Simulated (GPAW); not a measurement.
# Energy-loss spectra of MnAs at finite momentum

What would EELS show for MnAs at finite q? The cell comes from an older database entry, whose edges can differ from later determinations, mostly by under a per cent.

Calculated with GPAW 26.7.0; DFT, LDA, plane-wave PAW (GPAW data sets), scalar-relativistic, RPA, finite momentum transfer.

Report form: the programs' logs are mostly left out.

The database entry behind the starting cell differs from later determinations by our own check (0.1 to 0.3 % short, probably kX units), so it need not match the best structure at ambient conditions.

**1. The starting structure**

It takes space group P6_3/mmc (No. 194, hexagonal). The conventional cell has a = 3.710 Å, b = 3.710 Å, c = 5.691 Å, α = 90.00°, β = 90.00°, γ = 120.00°. Nearest to As lie 6 Mn at 2.57 Å. Nearest to Mn lie 6 As at 2.57 Å and 2 Mn at 2.85 Å. Farther neighbours are not listed.

Coordinates:

```cif
data_structure
_symmetry_space_group_name_H-M 'P 1'
_symmetry_Int_Tables_number 1
_cell_length_a 3.7100
_cell_length_b 3.7100
_cell_length_c 5.6910
_cell_angle_alpha 90.000
_cell_angle_beta 90.000
_cell_angle_gamma 120.000
_cell_volume 67.84
loop_
_atom_site_label
_atom_site_type_symbol
_atom_site_fract_x
_atom_site_fract_y
_atom_site_fract_z
_atom_site_occupancy
As1 As 0.66667 0.33333 0.75000 1
As2 As 0.33333 0.66667 0.25000 1
Mn3 Mn 0.00000 0.00000 0.50000 1
Mn4 Mn 0.00000 0.00000 0.00000 1
```

**2. Ground state**

The self-consistent density comes first; it also tells whether there is a gap, which decides the occupations and the need for a Drude term.

This step: DFT, LDA, plane-wave PAW (GPAW data sets), scalar-relativistic, ground state (GPAW 26.7.0).

Contents of gs.py:

```python
from ase import Atoms
from ase.dft.bandgap import bandgap
from gpaw import GPAW, PW, FermiDirac

atoms = Atoms(['As', 'As', 'Mn', 'Mn'],
              cell=[[3.709999999977, 0.000000000000, 0.000000000000],
                    [-1.854999999988, 3.212954248020, 0.000000000000],
                    [0.000000000000, 0.000000000000, 5.691000000000]],
              scaled_positions=[[0.666666666667, 0.333333333333, 0.750000000000],
                                [0.333333333333, 0.666666666667, 0.250000000000],
                                [0.000000000000, 0.000000000000, 0.500000000000],
                                [0.000000000000, 0.000000000000, 0.000000000000]],
              pbc=[True, True, True])
atoms.set_initial_magnetic_moments([0.0, 0.0, 4.0, 4.0])
atoms.calc = GPAW(mode=PW(500), xc='LDA', kpts={'size': (9, 9, 4), 'gamma': True},
                  occupations=FermiDirac(0.05), maxiter=150, txt='gs.txt')
print('energy (eV)', atoms.get_potential_energy())
print('Fermi level (eV)', atoms.calc.get_fermi_level())
print('valence electrons', atoms.calc.get_number_of_electrons())
print('gap (eV)', bandgap(atoms.calc, output=None)[0])
print('direct gap (eV)', bandgap(atoms.calc, direct=True, output=None)[0])
print('moments', atoms.get_magnetic_moments().round(3).tolist())
atoms.calc.write('gs.gpw')
```

On the command line:

```
OMP_NUM_THREADS=1 python gs.py
```

Run time: 87 s. Hardware: 1 thread of Arm Neoverse V2, shared host; peak memory 0.24 GiB.

This step gave:

```
energy       : -32.54 eV
Fermi energy : 7.424 eV
electrons    : 40
site moments : -0.088, -0.088, 2.889, 2.889 μB
```

There are states at the Fermi level within the smearing, so the occupations stay smeared.

**3. Bands for the response**

The response needs many more empty bands than the density does.

This step: DFT, LDA, plane-wave PAW (GPAW data sets), scalar-relativistic, bands at fixed density (GPAW 26.7.0).

Contents of nscf.py:

```python
from ase.dft.bandgap import bandgap
from gpaw import GPAW, FermiDirac

calc = GPAW('gs.gpw').fixed_density(kpts={'size': (12, 12, 12), 'gamma': True}, nbands=60, convergence={'bands': 54},
                                    occupations=FermiDirac(0.05), txt='nscf.txt')
print('gap (eV)', bandgap(calc, output=None)[0])
print('direct gap (eV)', bandgap(calc, direct=True, output=None)[0])
print('top band over the Fermi level (eV)', min(calc.get_eigenvalues(kpt=k)[53] for k in range(len(calc.get_ibz_k_points()))) - calc.get_fermi_level())
calc.write('full.gpw', mode='all')
```

On the command line:

```
OMP_NUM_THREADS=1 python nscf.py
```

Elapsed: 15 min, on 1 thread; peak memory 0.9 GiB.

**4. Loss at finite momentum**

The inverse dielectric function at finite momentum is what electrons and inelastic X-rays measure.

This step: DFT, LDA, plane-wave PAW (GPAW data sets), scalar-relativistic, RPA, finite momentum transfer (GPAW 26.7.0).

Contents of eels.py:

```python
import numpy as np
from gpaw.response.df import DielectricFunction

df = DielectricFunction('full.gpw', frequencies={'type': 'nonlinear', 'domega0': 0.03, 'omega2': 8},
                        ecut=30,
                        eta=0.1,
                        nbands=54,
                        txt='df.txt')
for i, q_c in enumerate([[0.0000000000, 0.0000000000, 0.0833333333], [0.0000000000, 0.0000000000, 0.2500000000], [0.0000000000, 0.0000000000, 0.5000000000]]):
    df.get_eels_spectrum(xc='RPA', q_c=np.array(q_c), filename=f'eels_{i}.csv')
```

On the command line:

```
OMP_NUM_THREADS=1 python eels.py
```

The job ended after 4.8 min (1 thread; peak memory 0.32 GiB).

Read-outs, printed or worked out from the files:

| Item | Value |
| --- | --- |
| centre of weight of the strongest loss peak in the window | 20.94 eV |

The momentum lies along (0.00, 0.00, 1.00); shown as far as the bands summed reach, 25 eV; sum at mesh points, not converged in k. Loss function −Im 1/ε(q,E) against energy loss; read off at these points:

| energy loss (eV) | q = 0.09 Å⁻¹ | q = 0.28 Å⁻¹ | q = 0.55 Å⁻¹ |
| --- | --- | --- | --- |
| 0.00 | 0 | 0 | 0 |
| 0.50 | 0.00558 | 0.00711 | 0.00533 |
| 1.00 | 0.0235 | 0.0163 | 0.0171 |
| 1.50 | 0.0499 | 0.0389 | 0.0287 |
| 2.00 | 0.0647 | 0.0573 | 0.0324 |
| 2.50 | 0.0723 | 0.0551 | 0.0464 |
| 3.00 | 0.0810 | 0.0787 | 0.0576 |
| 3.50 | 0.0699 | 0.0793 | 0.0717 |
| 4.00 | 0.0748 | 0.0790 | 0.0907 |
| 4.50 | 0.0858 | 0.0849 | 0.0895 |
| 5.00 | 0.0896 | 0.0815 | 0.100 |
| 5.50 | 0.0861 | 0.101 | 0.113 |
| 6.00 | 0.110 | 0.119 | 0.127 |
| 6.50 | 0.199 | 0.172 | 0.180 |
| 7.00 | 0.228 | 0.249 | 0.223 |
| 7.50 | 0.211 | 0.207 | 0.250 |
| 8.00 | 0.208 | 0.197 | 0.222 |
| 8.50 | 0.202 | 0.211 | 0.209 |
| 9.00 | 0.242 | 0.224 | 0.253 |
| 9.50 | 0.279 | 0.268 | 0.255 |
| 10.00 | 0.316 | 0.318 | 0.294 |
| 10.50 | 0.324 | 0.313 | 0.281 |
| 11.00 | 0.348 | 0.318 | 0.279 |
| 11.50 | 0.381 | 0.372 | 0.316 |
| 12.00 | 0.447 | 0.402 | 0.348 |
| 12.50 | 0.461 | 0.455 | 0.408 |
| 13.00 | 0.533 | 0.479 | 0.424 |
| 13.50 | 0.622 | 0.608 | 0.532 |
| 14.00 | 0.657 | 0.643 | 0.573 |
| 14.50 | 0.779 | 0.706 | 0.584 |
| 15.00 | 0.866 | 0.783 | 0.655 |
| 15.50 | 0.865 | 0.831 | 0.724 |
| 16.00 | 0.975 | 0.906 | 0.817 |
| 16.50 | 0.993 | 0.985 | 0.881 |
| 17.00 | 1.09 | 1.10 | 0.969 |
| 17.50 | 1.44 | 1.34 | 1.08 |
| 18.00 | 1.61 | 1.55 | 1.30 |
| 18.50 | 1.76 | 1.68 | 1.41 |
| 19.00 | 2.00 | 1.93 | 1.65 |
| 19.50 | 2.32 | 2.21 | 1.91 |
| 20.00 | 2.55 | 2.51 | 2.30 |
| 20.50 | 2.47 | 2.59 | 2.37 |
| 21.00 | 2.92 | 2.89 | 2.63 |
| 21.08 | 3.03 | 2.92 | 2.64 |
| 21.22 | 3.23 | 2.88 | 2.63 |
| 21.50 | 2.88 | 3.02 | 2.54 |
| 22.00 | 2.36 | 2.48 | 2.62 |
| 22.50 | 2.15 | 2.26 | 2.39 |
| 23.00 | 1.96 | 1.99 | 2.18 |
| 23.50 | 1.73 | 1.79 | 1.95 |
| 24.00 | 1.57 | 1.59 | 1.79 |
| 24.50 | 1.34 | 1.40 | 1.52 |
| 25.00 | 1.34 | 1.30 | 1.40 |

The loss function −Im 1/ε(q,E) (q = 0.09 Å⁻¹) has its highest peak at 21.2 eV.

**5. Results**

```
centre of weight of the strongest loss peak in the window (loss at finite momentum, q = 0.09 per Å) : 20.9 eV
```

What this shows: At q = 0.09 Å⁻¹ the loss function has distinct maxima near 21.2 eV. Heights and fine structure depend on the k-mesh and the broadening typed. The window ends at 25 eV, and stronger loss can lie above it. 

[Machine, clock and banner lines and Python warnings are left out of the logs.]

[Logs are printed without paths, hosts, clocks, repeated set-up lines and the standing remarks that a program may print on its own settings, such as how far it seeks lower states.]

[Hosts, paths, dates, database ids (printed as entryN), source tags and the programs' standing remarks are cut or masked in the printed files.]
